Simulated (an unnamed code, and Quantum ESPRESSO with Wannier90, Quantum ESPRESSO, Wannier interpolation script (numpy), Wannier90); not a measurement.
# CrB2: Hall conductivities by two programs

The same cell of CrB2 goes through two programs. Which numbers are robust?

Main program and level: unnamed code, and Quantum ESPRESSO with Wannier90; PBE, plane waves, spinors with spin–orbit coupling; Wannier interpolation.

## Step 1: Starting point

It takes space group P6/mmm (No. 191, hexagonal). Conventional cell: a = 2.970 Å, b = 2.970 Å, c = 3.070 Å, α = 90.00°, β = 90.00°, γ = 120.00°. Nearest to Cr lie 12 B at 2.30 Å. Nearest to B lie 3 B at 1.71 Å and 6 Cr at 2.30 Å. Farther neighbours are not listed.

Structure file:

```cif
data_structure
_symmetry_space_group_name_H-M 'P6/mmm'
_symmetry_Int_Tables_number 191
_cell_length_a 2.9700
_cell_length_b 2.9700
_cell_length_c 3.0700
_cell_angle_alpha 90.000
_cell_angle_beta 90.000
_cell_angle_gamma 120.000
_cell_volume 23.45
loop_
_atom_site_label
_atom_site_type_symbol
_atom_site_symmetry_multiplicity
_atom_site_Wyckoff_symbol
_atom_site_fract_x
_atom_site_fract_y
_atom_site_fract_z
_atom_site_occupancy
Cr1 Cr 1 a 0.00000 0.00000 0.00000 1
B1 B 2 d 0.33333 0.66667 0.50000 1
```

The cell is taken from the Crystallography Open Database. 

## Step 2: The state with spin–orbit coupling, the unnamed code

Anomalous and spin Hall currents need spin–orbit coupling here, so the states are spinors from the start. The run fixes the density and the energy scale for the windows of the Wannier step. With the coupling on, the direction of the moments lowers the symmetry and decides which components may be finite. A path through the zone is solved too, as a test for the model.

Starting order: parallel moments, majority spin along (0.00, 0.00, 1.00).

The input, input.yaml:

```yaml
crystal:
  lattice:
    - [2.97, 0.0, 0.0]
    - [-1.485, 2.5720954492, 0.0]
    - [0.0, 0.0, 3.07]
  atoms:
    - { symbol: Cr, position: [0.0, 0.0, 0.0], spin: 2.5, spin_axis: [0.0, 0.0, 1.0] }
    - { symbol: B, position: [0.3333333333, 0.6666666667, 0.5] }
    - { symbol: B, position: [0.6666666667, 0.3333333333, 0.5] }
kpoints:
  mp_grid: { grid: [7, 7, 6] }
  band_path:
    path:
      - [0.0, 0.0, 0.0]
      - [0.5, 0.0, 0.0]
      - [0.3333333333, 0.3333333333, 0.0]
      - [0.0, 0.0, 0.0]
      - [0.0, 0.0, 0.5]
      - [0.5, 0.0, 0.5]
    npoints: 15
scf:
  occupations: { method: fermi_dirac, width: 0.05 }
  n_extra_bands: 24
  max_iter: 120
hamiltonian:
  xc: pbe
  pseudopotentials: { kind: nc_fr }
magnetization:
  noncollinear: true
  spin_orbit: true
basis:
  ecutwfc: 900.0
output:
  write_bands: true
  eigenvalues: true
checkpoint:
  write: ck
```

Command:

```
$ dft run input.yaml --threads 4 --pin off --max-ram 9216MiB --backend cpu --events-out ev --progress --plain --runs-dir out
```

Numbers of over 12 decimals in the logs are rounded to 6 here.

Log:

```text
Warning: basis.ecutwfc = 900 eV is below the records' recommended 1278.935154 eV, and the density's cutoff is lower with it unless basis.ecutrho_ratio is high enough to keep the records' density cutoff: compare with a run at a higher cutoff
scf.n_extra_bands = 24 over 20 filled bands (N_el = 20.0): the run solves 44 bands
Engine: dft, aarch64-unknown-linux-gnu
Pseudopotentials: kind: nc_fr
[...]
k-point 0: bands = [... 16 lower, 13.7896, 14.3432, 15.9564, 15.9936, 17.2773, 17.3133, 18.5551, 18.5975, ... 20 higher]
  k-point 1: bands = [... 16 lower, 14.5969, 15.4870, 15.5222, 16.1101, 16.6645, 16.6957, 18.0369, 18.0749, ... 20 higher]
  k-point 2: bands = [... 16 lower, 14.7360, 14.7664, 15.3743, 15.7842, 15.8061, 16.7826, 16.8085, 17.4993, ... 20 higher]
  k-point 31: bands = [... 16 lower, 12.2005, 12.8213, 16.0828, 17.4548, 18.3145, 18.6267, 18.6775, 19.1162, ... 20 higher]
[key lines of the parts left out:]
SCF converged after 14 iterations
Magnetization: |M| = 1.6565 μB,  M = (-0.0000, +0.0000, +1.6565) μB
Free energy (F): -2582.407744 eV
Fermi energy:    16.558476 eV
```

Run time: 14 s. Hardware: 4 threads of Arm Neoverse V2, shared host; peak memory 0.54 GiB.

Read from the output:

```
Fermi energy  : 16.56 eV
magnetization : 1.656 μB
```

The run ends ferromagnetic, in the typed pattern.

The cutoff lies under the one recommended for these potentials, to save time; total energies need not be converged at it.

## Step 3: Overlaps and projections

Hall sums need up to millions of k-points, far too many to solve directly. Wannier functions carry the Hamiltonian from a coarse mesh to any point. States in the frozen window are kept exactly on the mesh, and the wide outer window gives the s and p orbitals states to project on.

Trial orbitals: Cr 4s, Cr 4p, Cr 3d, B 2s and B 2p (34 spinor functions). The windows are counted from the Fermi energy of the run before: outer to 48.0 eV above it, frozen to 2.0 eV.

input.yaml, the sections that differ from step 2:

```yaml
kpoints:
  mp_grid: { grid: [7, 7, 6] }
checkpoint:
  read: ck
  post_process_only: true
output:
  wannier:
    kmesh: [4, 4, 4]
    projections:
      - { species: Cr, l: s, shell: 4 }
      - { species: Cr, l: p, shell: 4 }
      - { species: Cr, l: d, shell: 3 }
      - { species: B, l: s, shell: 2 }
      - { species: B, l: p, shell: 2 }
    seedname: w
    disentanglement: { window: [1.67, 64.56], frozen_window: [1.67, 18.56] }
# crystal, scf, hamiltonian, magnetization, basis: as in step 2
```

Log:

```text
[...]
Cr: the file doesn't list 4p, so it is added from the neutral free atom
[...]
Crystal: 3 atoms, lattice volume = 23.452 Å³
Basis set: ecut = 900 eV, 1461 PW (Γ)
Bands: 44, of which v1, the nominal top of the filled ones, is band 20 counted from 1 (19 counted from 0)
Symmetry: 12 space group operations + 12 with time reversal
[...]
k-points: 32 of 294 (time reversal used)
[...]
--- Band table (eV; the first three rows and the last of 32) ---
  k-point 0: bands = [... 16 lower, 13.7896, 14.3432, 15.9564, 15.9936, 17.2773, 17.3133, 18.5551, 18.5975, ... 20 higher]
  k-point 1: bands = [... 16 lower, 14.5969, 15.4870, 15.5222, 16.1101, 16.6645, 16.6957, 18.0369, 18.0749, ... 20 higher]
  k-point 2: bands = [... 16 lower, 14.7360, 14.7664, 15.3743, 15.7842, 15.8061, 16.7826, 16.8085, 17.4993, ... 20 higher]
  k-point 31: bands = [... 16 lower, 12.2005, 12.8213, 16.0828, 17.4548, 18.3145, 18.6267, 18.6775, 19.1162, ... 20 higher]
[key lines of the parts left out:]
Magnetization: |M| = 1.6565 μB,  M = (-0.0000, +0.0000, +1.6565) μB
Free energy (F): -2582.407744 eV
Fermi energy:    16.558476 eV
```

Wall time 21 s (4 threads); peak memory 0.71 GiB; 79 s of CPU time.

The run warns that some states missed the solver's threshold; the test on the path below shows whether that reached the model.

The run wrote the overlaps, projections and energies for the next step.

## Step 4: Berry-phase sums

The Berry curvature peaks sharply where spin–orbit coupling splits states near the Fermi energy, so the sum is repeated on finer meshes, and a temperature smooths the occupation step.

A script picks the subspace from the projections, lowers the spread by a short descent, and takes spin and orbital operators from the orthonormalised projections. Pairs of states closer than 0.02 eV are damped in the spin and orbital sums (the key broadening serves the optics alone). Meshes are rounded to multiples of the Wannier mesh, and the results are averaged over the point group, which imposes its zeros and equalities. The tops of the windows are set anew from the energies on the Wannier mesh. Vectors are given as (σ_yz, σ_zx, σ_xy). The axis is that of the majority spin, which the programs print as a positive magnetization (up less down electrons); the magnetic moment of electrons points against their spin, so papers that count along it give the other sign.

The input, berry.in:

```
seed = w
model = projections
fermi_energy = 16.55848
temperature = 100
threads = 4
electrons = 12
moments = 0.000 0.000 1.561  0.000 0.000 0.075  0.000 -0.000 0.075
meshes = 28 28 28  60 60 60  92 92 92
reduce_mesh = true
outer_window = 1.67 63.91
frozen_window = 1.67 18.56
subspace_iterations = 15
spread_steps = 150
start = atomic
broadening = 0.1
plane = -0.5 -0.0 -0.5  1 0 0  0 0 1
plane_points = 61
node_window = 0.2
node_mesh = 14
tight_binding_limit = true
bands_file = bands.tsv
path = 0 0 0  0.5 -0 0  0.33333333 0.33333333 0  0 0 0  0 0 0.5  0.5 -0 0.5
check_window = 1.5
```

Command:

```
$ python berry.py berry.in
```

Log:

```text
Wannier interpolation of Berry-phase quantities

 bands 78, functions 34, k-points 64 (4 4 4), neighbours 8
 states in the outer window: 57 to 69; frozen: 13 to 18
 subspace: Omega_I = 17.1979 A^2 after 15 iterations; least singular value of the projections 7.14e-02; spread descent 150 steps; share on the trial orbitals 0.9911
 total spread 22.1814 A^2
   n      centre (A)                     spread (A^2)
   1   -0.0302   -0.6392   -0.0004     0.8491
   2   -0.0173    0.6623    0.0026     0.8585
   3    0.0015    0.0001   -0.6474     0.8624
   4    0.0005   -0.0007    0.6960     0.8843
   5    0.6397   -0.0265    0.0004     0.8526
   6    0.6701    0.0207    0.0004     0.8599
[...]
sums are averaged over 24 operations of the point group (12 with time reversal)
 Fermi level of the model for 12 electrons at 100 K: 16.5298 eV (-29 meV from the typed one)

 bands on the path within 1.5 eV of the Fermi level: miss against the run's own, r.m.s. 32.9 meV, largest 204 meV (785 levels)
 model ready after 18 s

 anomalous Hall conductivity at the Fermi level (S/cm)
   mesh            T = 0: yz          zx          xy    |  T: yz          zx          xy       seconds   points summed
   28   28   28          0.0         0.0      -447.3  |         0.0         0.0      -405.8      12.1     21952
   60   60   60          0.0         0.0      -384.5  |         0.0         0.0      -415.7       7.8     13824
   92   92   92          0.0         0.0      -375.6  |         0.0         0.0      -420.3      23.7     43008
 mesh 28 28 28: spin Hall z:xy x:yz y:zx     158.4      36.2     -14.5; orbital    2232.9    1998.3    2609.7; Nernst   0.000   0.000   1.048
 mesh 60 60 60: spin Hall z:xy x:yz y:zx     190.5      -6.5      86.6; orbital    2182.9    1974.5    2646.9; Nernst   0.000   0.000   0.663
 mesh 92 92 92: spin Hall z:xy x:yz y:zx     203.1     -15.4     187.0; orbital    2168.3    1970.3    2681.9; Nernst   0.000   0.000   1.130
 without the off-diagonal position elements, mesh 60 60 60, at T:         0.0         0.0      -415.1
 largest part removed by the averaging on the shifted mesh 28 28 28 (noise of model and mesh): ahc 25, shc 202, ohc 362

 at the Fermi level, T = 100 K: states below 12.000, density of states 2.177 /eV a cell
 anomalous Nernst conductivity yz zx xy (A/(m K)):     0.000     0.000     1.130
 plasma energies xx yy zz (eV):    4.898    4.898    5.738
 spin moment of the model (muB):    0.000    0.000    1.635
 orbital moment about the atoms (muB):   0.0000   0.0000  -0.0267
 spin Hall conductivity ((hbar/e) S/cm); rows current, columns field
   x         0.0        0.0        0.0
             0.0        0.0      -15.4
             0.0     -187.0        0.0
   y         0.0        0.0       15.4
             0.0        0.0        0.0
           187.0        0.0        0.0
   z         0.0      203.1        0.0
          -203.1        0.0        0.0
             0.0        0.0        0.0
 orbital (atom-centred) Hall conductivity ((hbar/e) S/cm); rows current, columns field
   x         0.0        0.0        0.0
             0.0        0.0     1970.3
             0.0    -2681.9        0.0
   y         0.0        0.0    -1970.3
             0.0        0.0        0.0
          2681.9        0.0        0.0
   z         0.0     2168.3        0.0
         -2168.3        0.0        0.0
             0.0        0.0        0.0
[...]
curvature map on 61 x 61 points: largest |Omega| x y z (A^2)     1162.2      612.5      667.6

 touching points of neighbouring bands within 0.2 eV: 40 found (10 s; the search isn't exhaustive)
    k (fractional)              lower band  E-EF (eV)  Chern number
   0.0090   0.0033   0.3441       14       0.165 line or unresolved
   0.3822   0.2237   0.0001       13      -0.175 line or unresolved
   0.0109  -0.0140  -0.3455       14       0.156 line or unresolved
   0.2252   0.4074   0.0003       13      -0.151 line or unresolved
  -0.4620  -0.2979   0.0001       13      -0.012 line or unresolved
  -0.2408  -0.4627   0.0001       13      -0.014 line or unresolved
   0.2989   0.1234  -0.1246       12       0.072       +1
  -0.3073  -0.2376  -0.0001       13      -0.039 line or unresolved
   0.1195   0.3013  -0.1223       12       0.077       +1
   0.0352  -0.0673   0.4937       15      -0.157 line or unresolved
  -0.4127   0.2969  -0.1205       12       0.072       +1
  -0.2982  -0.1232   0.1244       12       0.070       -1
   0.4999   0.4999   0.1506       11      -0.153       -1
  -0.2449  -0.2864  -0.0002       13       0.002 line or unresolved
   0.2985  -0.4229  -0.1254       12       0.070       +1
  -0.1196  -0.2999   0.1222       12       0.073       -1
   0.4711  -0.2375   0.1422       12       0.063       +1
  -0.3234  -0.2334  -0.0001       13      -0.074 line or unresolved
  -0.2299  -0.3392  -0.0003       13      -0.101 line or unresolved
   0.2241   0.3845   0.0004       13      -0.164 line or unresolved
  -0.3835  -0.2237  -0.0002       13      -0.176 line or unresolved
  -0.4205  -0.3516   0.0002       13      -0.123 line or unresolved
   0.3287   0.4388   0.0005       13      -0.084 line or unresolved
  -0.1208   0.4209  -0.1229       12       0.073       +1
   0.4643   0.2944   0.0003       13      -0.006 line or unresolved
   0.2612   0.2614   0.0001       13       0.024 line or unresolved
  -0.4998   0.4997  -0.1629       12      -0.045       -1
   0.3748   0.2242   0.0001       13      -0.170 line or unresolved
  -0.0001   0.4986  -0.1629       12      -0.044       -1
  -0.2376  -0.2330  -0.1420       12       0.064       -1
   0.2375   0.2334   0.1421       12       0.065       +1
   0.2392   0.3019   0.0004       13      -0.024 line or unresolved
   0.4326   0.2297   0.0002       13      -0.099 line or unresolved
   0.4025  -0.1114  -0.1165       12       0.068       +1
  -0.2370   0.4709   0.1420       12       0.064       +1
   0.4999   0.0001  -0.1629       12      -0.045       -1
   0.0001   0.4985   0.1629       12      -0.044       +1
   0.2546   0.2691   0.0002       13       0.022 line or unresolved
  -0.4112   0.2968   0.1196       12       0.071       -1
   0.4038  -0.1118   0.1175       12       0.069       -1

 done after 81 s
```

The job ended after 82 s (4 threads; peak memory 0.34 GiB).

Counting electrons on the dense mesh moves the Fermi energy by -29 meV from the typed one; the mesh and smearing of the self-consistent run and the miss of the model all enter. All sums of the script use the moved value.

The model follows the run's bands within 1.5 eV of the Fermi energy to 33 meV r.m.s. and 204 meV at worst, inside the 50 and 400 meV that were set as limits.

On the meshes from coarse to fine the Hall conductivity along the spin axis at 100 K reads -406, -416 and -420 S/cm. The last step changes it by about 1 %, so at the Fermi energy the sum has settled for this model.

On the meshes from coarse to fine the spin Hall component z:xy at 100 K reads 158, 190 and 203 (hbar/e) S/cm. The last step changes it by about 6 %.

T = 100 K, mesh [92, 92, 92]. Table of anomalous Hall conductivity, xy by shift of the Fermi energy, zero at the neutral filling:

| shift of the Fermi energy (eV) | anomalous Hall conductivity, xy (S/cm) |
| --- | --- |
| -1.50 | 78.8 |
| -1.40 | 228 |
| -1.35 | 227 |
| -1.25 | -38.7 |
| -1.20 | -53 |
| -1.10 | 38.8 |
| -1.00 | 35.8 |
| -0.95 | -64.4 |
| -0.85 | -105 |
| -0.75 | -296 |
| -0.70 | -953 |
| -0.60 | -768 |
| -0.55 | -637 |
| -0.45 | 193 |
| -0.35 | 231 |
| -0.30 | 192 |
| -0.20 | 198 |
| -0.10 | -33.9 |
| -0.05 | -352 |
| 0.00 | -420 |
| 0.05 | -373 |
| 0.10 | -199 |
| 0.20 | 60.9 |
| 0.30 | 53 |
| 0.35 | 24.6 |
| 0.45 | 14.2 |
| 0.55 | 6.7 |
| 0.60 | 23.4 |
| 0.70 | -286 |
| 0.75 | -307 |
| 0.85 | -346 |
| 0.95 | -381 |
| 1.00 | -474 |
| 1.10 | -553 |
| 1.20 | -769 |
| 1.25 | -632 |
| 1.35 | -312 |
| 1.40 | -401 |
| 1.50 | -488 |

T = 100 K, mesh [92, 92, 92]. Table of spin Hall conductivity, z:xy by shift of the Fermi energy, zero at the neutral filling:

shift of the Fermi energy (eV), spin Hall conductivity, z:xy ((hbar/e) S/cm) and a bar from the least value:
```
    -1.50        -66 ##################
    -1.40        -64 ##################
    -1.35        -56 ###################
    -1.25        -52 ###################
    -1.20        -53 ###################
    -1.10        -46 ###################
    -1.00        -61 ###################
    -0.95        -97 #################
    -0.85       -245 ############
    -0.75       -483 ####
    -0.70       -614 
    -0.60       -579 #
    -0.55       -503 ####
    -0.45       -279 ###########
    -0.35       -226 #############
    -0.30       -196 ##############
    -0.20       -178 ###############
    -0.10        -42 ###################
    -0.05         32 ######################
     0.00        203 ###########################
     0.05        201 ###########################
     0.10         97 ########################
     0.20        -27 ####################
     0.30        -29 ####################
     0.35        -19 ####################
     0.45        -18 ####################
     0.55        -36 ###################
     0.60        -70 ##################
     0.70        -24 ####################
     0.75         36 ######################
     0.85        105 ########################
     0.95         96 ########################
     1.00        130 #########################
     1.10        218 ############################
     1.20        280 ##############################
     1.25        258 #############################
     1.35        126 #########################
     1.40        115 ########################
     1.50         95 ########################
```

## Step 5: SCF on spinors, Quantum ESPRESSO

The second program starts from the same cell and the same pattern of moments (typed as fractions of the valence charge, somewhat larger).

Starting order: parallel moments, majority spin along (0.00, 0.00, 1.00).

The input, scf.in:

```
&control
  calculation = 'scf', prefix = 'w', outdir = './tmp', pseudo_dir = './pseudo'
/
&system
  ibrav = 0, nat = 3, ntyp = 2
  ecutwfc = 71
  occupations = 'smearing', smearing = 'mv', degauss = 0.009996
  nbnd = 45
  noncolin = .true., lspinorb = .true.
  starting_magnetization(1) = 0.268, angle1(1) = 0.0000, angle2(1) = 0.0000
/
&electrons
  conv_thr = 1e-09, mixing_beta = 0.4, mixing_mode = 'local-TF', electron_maxstep = 100
/
CELL_PARAMETERS angstrom
 2.97000000 0.00000000 0.00000000
 -1.48500000 2.57209545 0.00000000
 0.00000000 0.00000000 3.07000000
ATOMIC_SPECIES
 Cr 1.0 Cr.upf
 B 1.0 B.upf
ATOMIC_POSITIONS crystal
 Cr 0.00000000 0.00000000 0.00000000
 B 0.33333333 0.66666667 0.50000000
 B 0.66666667 0.33333333 0.50000000
K_POINTS automatic
 7 7 6 0 0 0
```

Command:

```
$ OMP_NUM_THREADS=1 mpirun -n 4 pw.x -nk 4 -in scf.in > scf.out
```

Log:

```text
[excerpt: banner, timings and solver notes left out]
Program PWSCF v.7.5 starts
     bravais-lattice index     =            0
     lattice parameter (alat)  =       5.6125  a.u.
     unit-cell volume          =     158.2627 (a.u.)^3
     number of atoms/cell      =            3
     number of atomic types    =            2
     number of electrons       =        20.00
     number of Kohn-Sham states=           45
[...]
Called by *egterg:
     Called by h_psi:
     General routines
     Parallel routines
=------------------------------------------------------------------------------=
   JOB DONE.
=------------------------------------------------------------------------------=
=------------------------------------------------------------------------------=
   JOB DONE.
=------------------------------------------------------------------------------=
[key lines of the parts left out:]
total magnetization       =     0.00     0.00     1.66 Bohr mag/cell
!    total energy              =    -189.81670742 Ry
the Fermi energy is    16.5537 ev
convergence has been achieved in  11 iterations
```

Numbers from this step:

```yaml
fermi_energy: 16.55 eV
magnetization: 0, 0, 1.66 μB
absolute_magnetization: 1.83 μB
```

The run ends ferromagnetic, in the typed pattern.

[end of part 1 of 2]

[Logs and program files are shortened in this print: banners, set-up blocks, solver, clock and traceback lines can be left out without a mark of their own.]

[Logs are printed without paths, hosts, clocks, repeated set-up lines and the standing remarks that a program may print on its own settings, such as how far it seeks lower states.]

[Hosts, paths, dates, database ids (printed as entryN), source tags and the programs' standing remarks are cut or masked in the printed files.]

[Where a cell is said to come from a database of computed structures, the database is the Materials Project.]

[Lattice constants of own cells that a recipe calls measured were typed without a cited source.]
